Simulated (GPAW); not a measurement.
## ZnS: what the settings do to the optical spectrum

Settings are changed, step by step, from a base run on ZnS. The cell comes from an older database entry, whose edges can differ from later determinations, mostly by under a per cent.

Method: DFT, PBE, plane-wave PAW (GPAW data sets), scalar-relativistic, RPA, optical limit, in GPAW 26.7.0.

The database entry behind the starting cell differs from later determinations by our own check (about 0.1 % short), so it need not match the best structure at ambient conditions.

### 1. The starting structure

It takes space group F-43m (No. 216, cubic). Conventional cell: a = 5.404 Å, b = 5.404 Å, c = 5.404 Å, α = 90.00°, β = 90.00°, γ = 90.00°. Nearest to Zn lie 4 S at 2.34 Å. Nearest to S lie 4 Zn at 2.34 Å. Farther neighbours and most contacts between anions are not listed.

### 2. Ground state

First the ground state: is it a metal or has it a gap?

This step: DFT, PBE, plane-wave PAW (GPAW data sets), scalar-relativistic, ground state (GPAW 26.7.0).

File gs.py:

```python
from ase import Atoms
from ase.dft.bandgap import bandgap
from gpaw import GPAW, PW, FermiDirac

atoms = Atoms(['Zn', 'S'],
              cell=[[0.000000000000, 2.702000000000, 2.702000000000],
                    [2.702000000000, 0.000000000000, 2.702000000000],
                    [2.702000000000, 2.702000000000, 0.000000000000]],
              scaled_positions=[[0.750000000000, 0.750000000000, 0.750000000000],
                                [0.000000000000, 0.000000000000, 0.000000000000]],
              pbc=[True, True, True])
atoms.calc = GPAW(mode=PW(500), xc='PBE', kpts={'size': (7, 7, 7), 'gamma': True},
                  occupations=FermiDirac(0.05), maxiter=150, txt='gs.txt')
print('energy (eV)', atoms.get_potential_energy())
print('Fermi level (eV)', atoms.calc.get_fermi_level())
print('valence electrons', atoms.calc.get_number_of_electrons())
print('gap (eV)', bandgap(atoms.calc, output=None)[0])
print('direct gap (eV)', bandgap(atoms.calc, direct=True, output=None)[0])
atoms.calc.write('gs.gpw')
```

On the command line:

```console
$ OMP_NUM_THREADS=1 python gs.py
```

Numbers of over 12 decimals in the logs are rounded to 6 here.

Output:

```text
__  _  _
 | _ |_)|_||  |
 |__||  | ||/\| - 26.7.0

Versions:
  Python: 3.12.14
  ASE:    3.29.0
  Numpy:  2.5.5
  Scipy:  1.18.1
  Libxc:  7.0.0

Input parameters:
  mode=PW(ecut=500.0),
  kpts=MonkhorstPack(size=(7, 7, 7), gamma=True),
  maxiter=150,
  occupations=Occupations(name='fermi-dirac', width=0.05, fixmagmom=False),
  xc=XC(name='PBE')

Diagonalizing LCAO Hamiltonian
Converting LCAO to pw mode

[...]
|          1 |        -2.562 |     2.000 |
|          2 |        -2.562 |     2.000 |
[...]
|         11 |        10.123 |     0.000 |
|         12 |        10.123 |     0.000 |

Gap: 2.105 eV
Transition (v -> c):
  (s=0, k=0, n=8, [0.00, 0.00, 0.00]) -> (s=0, k=0, n=9, [0.00, 0.00, 0.00])
No difference between direct/indirect transitions

--- standard output ---
energy (eV) -6.915218
Fermi level (eV) 4.697778
valence electrons 18.0
gap (eV) 2.105289
direct gap (eV) 2.105289
[key lines of the parts left out:]
Converged in 9 steps
Free energy:      -6.915218
dipole moment: (-14.581142, -14.581142, -14.581142)  # |e|*Ang
```

It took 7.9 s on 1 thread of Arm Neoverse N1, shared host; peak memory 0.13 GiB.

Read-outs, printed or worked out from the files:

| Item | Value |
| --- | --- |
| energy | -6.915 eV |
| Fermi energy | 4.698 eV |
| gap on the k-mesh | 2.105 eV |
| direct gap on the mesh | 2.105 eV |
| electrons | 18 |

There is a gap, 2.11 eV on this mesh (points off the mesh can give less), so no carriers' term is needed.

### 3. Bands for the response

At the fixed density, many empty bands are solved on the mesh of the response, since the spectrum sums over them.

This step: DFT, PBE, plane-wave PAW (GPAW data sets), scalar-relativistic, bands at fixed density (GPAW 26.7.0).

File nscf.py:

```python
from ase.dft.bandgap import bandgap
from gpaw import GPAW, FermiDirac

calc = GPAW('gs.gpw').fixed_density(kpts={'size': (11, 11, 11), 'gamma': True}, nbands=36, convergence={'bands': 30},
                                    occupations=FermiDirac(0.001), txt='nscf.txt')
print('gap (eV)', bandgap(calc, output=None)[0])
print('direct gap (eV)', bandgap(calc, direct=True, output=None)[0])
print('top band over the Fermi level (eV)', min(calc.get_eigenvalues(kpt=k)[29] for k in range(len(calc.get_ibz_k_points()))) - calc.get_fermi_level())
calc.write('full.gpw', mode='all')
```

On the command line:

```console
$ OMP_NUM_THREADS=1 python nscf.py
```

Output:

```text
Diagonalizing LCAO Hamiltonian
Converting LCAO to pw mode
convergence criteria:
- Maximum integral of absolute [eigenst]ate change: 4e-08 eV^2 / valence electron
maximum number of iterations: 150

SCF iterations
|iter     |      energy | eigst |  dens |
|iter:   1||             | +3.32 |       |
|iter:   2||             | +2.07 |       |
|iter:   3||             | +0.61 |       |
[...]
|iter:  11||             | -6.14 |       |
|iter:  12||             | -6.84 |       |
|iter:  13||             | -7.42c|       |
SCF steps: 13
  __  _  _
 | _ |_)|_||  |
 |__||  | ||/\| - 26.7.0

Versions:
  Python: 3.12.14
  ASE:    3.29.0
  Numpy:  2.5.5
  Scipy:  1.18.1
  Libxc:  7.0.0

Input parameters:
  mode=PW(ecut=500.0),
  convergence={'bands': 30},
  gpts=array([20, 20, 20]),
  kpts=MonkhorstPack(size=(11, 11, 11), gamma=True),
  maxiter=150,
  nbands=36,
  occupations=Occupations(name='fermi-dirac', width=0.001, fixmagmom=False),
  parallel={},
  xc=XC(name='PBE')

--- standard output ---
gap (eV) 2.105289
direct gap (eV) 2.105289
top band over the Fermi level (eV) 30.060649
```

Run time: 57 s. Hardware: 1 thread; peak memory 0.18 GiB.

### 4. Dielectric function, RPA

Local fields let the induced charge screen the field inside the cell, which as a rule lowers ε, most along directions where the density is uneven.

This step: DFT, PBE, plane-wave PAW (GPAW data sets), scalar-relativistic, RPA, optical limit (GPAW 26.7.0).

File df.py:

```python
from gpaw.response.df import DielectricFunction

df = DielectricFunction('full.gpw', frequencies={'type': 'nonlinear', 'domega0': 0.03, 'omega2': 8},
                        ecut=60,
                        eta=0.2,
                        nbands=30,
                        txt='df.txt')
for direction in ['x']:
    df.get_dielectric_function(xc='RPA', direction=direction, filename=f'df_{direction}.csv')
```

On the command line:

```console
$ OMP_NUM_THREADS=1 python df.py
```

Output:

```text
Using integrator: PointIntegrator
NonLinearFrequencyDescriptor(from 0.000 to 47.611 eV, 459 points)
Nonperiodic BCs:  [False False False]
Using integrator: PointIntegrator
NonLinearFrequencyDescriptor(from 0.000 to 47.611 eV, 459 points)
Nonperiodic BCs:  [False False False]

Calculating chi0 body with:
    Ground state adapter containing:
    Number of spins: 1
    Number of kpoints: 1331
    Number of irreducible kpoints: 56
    Number of completely occupied states: 9
    Number of partially occupied states: 9

    Linear response parametrization:
    q_c: [0.0, 0.0, 0.0]
[...]
Calculating chi0 optical extensions with:
    Ground state adapter containing:
    Number of spins: 1
    Number of kpoints: 1331
    Number of irreducible kpoints: 56
    Number of completely occupied states: 9
    Number of partially occupied states: 9

    Linear response parametrization:
    Number of frequency points: 459
    Planewave cutoff: 60.0
    Number of bands: 30
    Number of planewaves: 51
    Broadening (eta): 0.2
Integrating chi0 head and wings.

Symmetries of q_c:
    Direct symmetries (Uq -> q): 24
    Indirect symmetries (TUq -> q): 24
In total 48 allowed symmetries.

56 groups of equivalent kpoints. 95.792637% reduction.

Integral kind: spectral function wings
```

Run time: 9.2 s. Hardware: 1 thread; peak memory 0.27 GiB.

Read-outs, printed or worked out from the files:

* electronic dielectric constant ε∞, mean over x, y and z (by symmetry where fewer were run): 5.594
* main peak of Im epsilon, first axis: 5.972 eV

Values under the direct gap are tails of Lorentzian lines. Im ε, E ∥ x against photon energy; read off at these points:

photon energy (eV), Im ε, E ∥ x and a bar:
```
      0.0       0.00 
      1.0       0.08 
      2.0       0.48 ##
      3.0       1.33 ####
      4.0       4.09 #############
      4.7       6.00 ###################
      5.0       5.05 ################
      6.0       9.28 ##############################
      7.0       4.89 ################
      8.0       5.95 ###################
      9.0       3.59 ############
     10.0       2.38 ########
     11.0       2.17 #######
     12.0       1.64 #####
     13.0       1.35 ####
     14.0       1.14 ####
     15.0       0.69 ##
     16.0       0.59 ##
     17.0       0.43 #
     18.0       0.47 ##
     19.0       0.46 #
     20.0       0.42 #
     21.0       0.37 #
```

The most distinct maxima of the Im ε, E ∥ x lie at 5.97 and 7.97 eV, the highest at 5.97 eV. 

### 5. ALDA kernel

The adiabatic LDA kernel adds short-range exchange and correlation to the response; in crystals it binds no excitons.

This step: DFT, PBE, plane-wave PAW (GPAW data sets), scalar-relativistic, linear-response TDDFT with the ALDA kernel, optical limit (GPAW 26.7.0).

df.py: that of step 4 with these lines changed.

```diff
@@ -8,2 +8,2 @@
 for direction in ['x']:
-    df.get_dielectric_function(xc='RPA', direction=direction, filename=f'df_{direction}.csv')
+    df.get_dielectric_function(xc='ALDA', direction=direction, filename=f'df_{direction}.csv')
```

On the command line:

```console
$ OMP_NUM_THREADS=1 python df.py
```

Output:

```text
Using integrator: PointIntegrator
NonLinearFrequencyDescriptor(from 0.000 to 47.611 eV, 459 points)
Nonperiodic BCs:  [False False False]
Using integrator: PointIntegrator
NonLinearFrequencyDescriptor(from 0.000 to 47.611 eV, 459 points)
Nonperiodic BCs:  [False False False]

Calculating chi0 body with:
    Ground state adapter containing:
    Number of spins: 1
    Number of kpoints: 1331
    Number of irreducible kpoints: 56
    Number of completely occupied states: 9
    Number of partially occupied states: 9

    Linear response parametrization:
    q_c: [0.0, 0.0, 0.0]
[...]
Calculating chi0 optical extensions with:
    Ground state adapter containing:
    Number of spins: 1
    Number of kpoints: 1331
    Number of irreducible kpoints: 56
    Number of completely occupied states: 9
    Number of partially occupied states: 9

    Linear response parametrization:
    Number of frequency points: 459
    Planewave cutoff: 60.0
    Number of bands: 30
    Number of planewaves: 51
    Broadening (eta): 0.2
Integrating chi0 head and wings.

Symmetries of q_c:
    Direct symmetries (Uq -> q): 24
    Indirect symmetries (TUq -> q): 24
In total 48 allowed symmetries.

56 groups of equivalent kpoints. 95.792637% reduction.

Integral kind: spectral function wings
```

Run time: 11 s. Hardware: 1 thread; peak memory 0.5 GiB.

This step gave:

```
electronic dielectric constant ε∞, mean over x, y and z (by symmetry where fewer were run) : 5.865
main peak of Im epsilon, first axis                                                        : 5.947 eV
```

The runs together. The Im ε by photon energy; read off at these points:

```
photon energy (eV)  base run  ALDA kernel
              0.00         0            0
              0.50    0.0342       0.0370
              1.00    0.0770       0.0833
              1.50     0.153        0.165
              2.00     0.479        0.511
              2.50     0.804        0.868
              3.00      1.33         1.45
              3.50      2.02         2.24
              4.00      4.09         4.55
              4.50      5.12         5.78
              4.70      6.00         6.62
              5.00      5.05         5.55
              5.50      6.75         7.53
              6.00      9.28         9.99
              6.50      8.97         9.01
              7.00      4.89         4.98
              7.50      5.54         5.91
              8.00      5.95         6.18
              8.50      4.58         4.68
              9.00      3.59         3.60
              9.50      3.19         3.19
             10.00      2.38         2.45
             10.50      2.43         2.53
             11.00      2.17         2.13
             11.50      1.78         1.75
             12.00      1.64         1.65
             12.50      1.53         1.48
             13.00      1.35         1.31
             13.50      1.05         1.01
             14.00      1.14         1.09
             14.50     0.831        0.777
             15.00     0.689        0.649
             15.50     0.592        0.576
             16.00     0.587        0.559
             16.50     0.497        0.474
             17.00     0.432        0.427
             17.50     0.448        0.451
             18.00     0.469        0.461
             18.50     0.442        0.441
             19.00     0.457        0.450
             19.50     0.508        0.495
             20.00     0.418        0.387
             20.50     0.384        0.365
             21.00     0.374        0.357
             21.50     0.305        0.292
```

ε∞ goes from 5.59 to 5.87 and the main peak goes from 5.97 to 5.95 eV, at about the same cost with the bands' step included (this step alone took 11 s, against 9.2 s).

### 6. Summary of results

| Item | Value |
| --- | --- |
| electronic dielectric constant ε∞, mean over x, y and z (by symmetry where fewer were run) (RPA) | 5.59 |
| main peak of Im epsilon, first axis | 5.97 eV |

What this shows: ε∞ moves in “ALDA kernel” (+5 %). On the mesh the gap is 2.11 eV and the least direct gap 2.11 eV. In the base spectrum excitons and phonon-assisted transitions are missing; PBE gaps are as a rule too small, which pulls the onset down and ε∞ up. The sum runs over mesh points, so small or evenly spaced maxima can still be ripples of the mesh. In this version of GPAW the matrix elements of the optical limit are incomplete, which can lower ε − 1 by up to a tenth where first-row anions or d states rule, and shift it by more in d metals.

[Machine, clock and banner lines and Python warnings are left out of the logs.]

[Logs are printed without paths, hosts, clocks, repeated set-up lines and the standing remarks that a program may print on its own settings, such as how far it seeks lower states.]

[Hosts, paths, dates, database ids (printed as entryN), source tags and the programs' standing remarks are cut or masked in the printed files.]
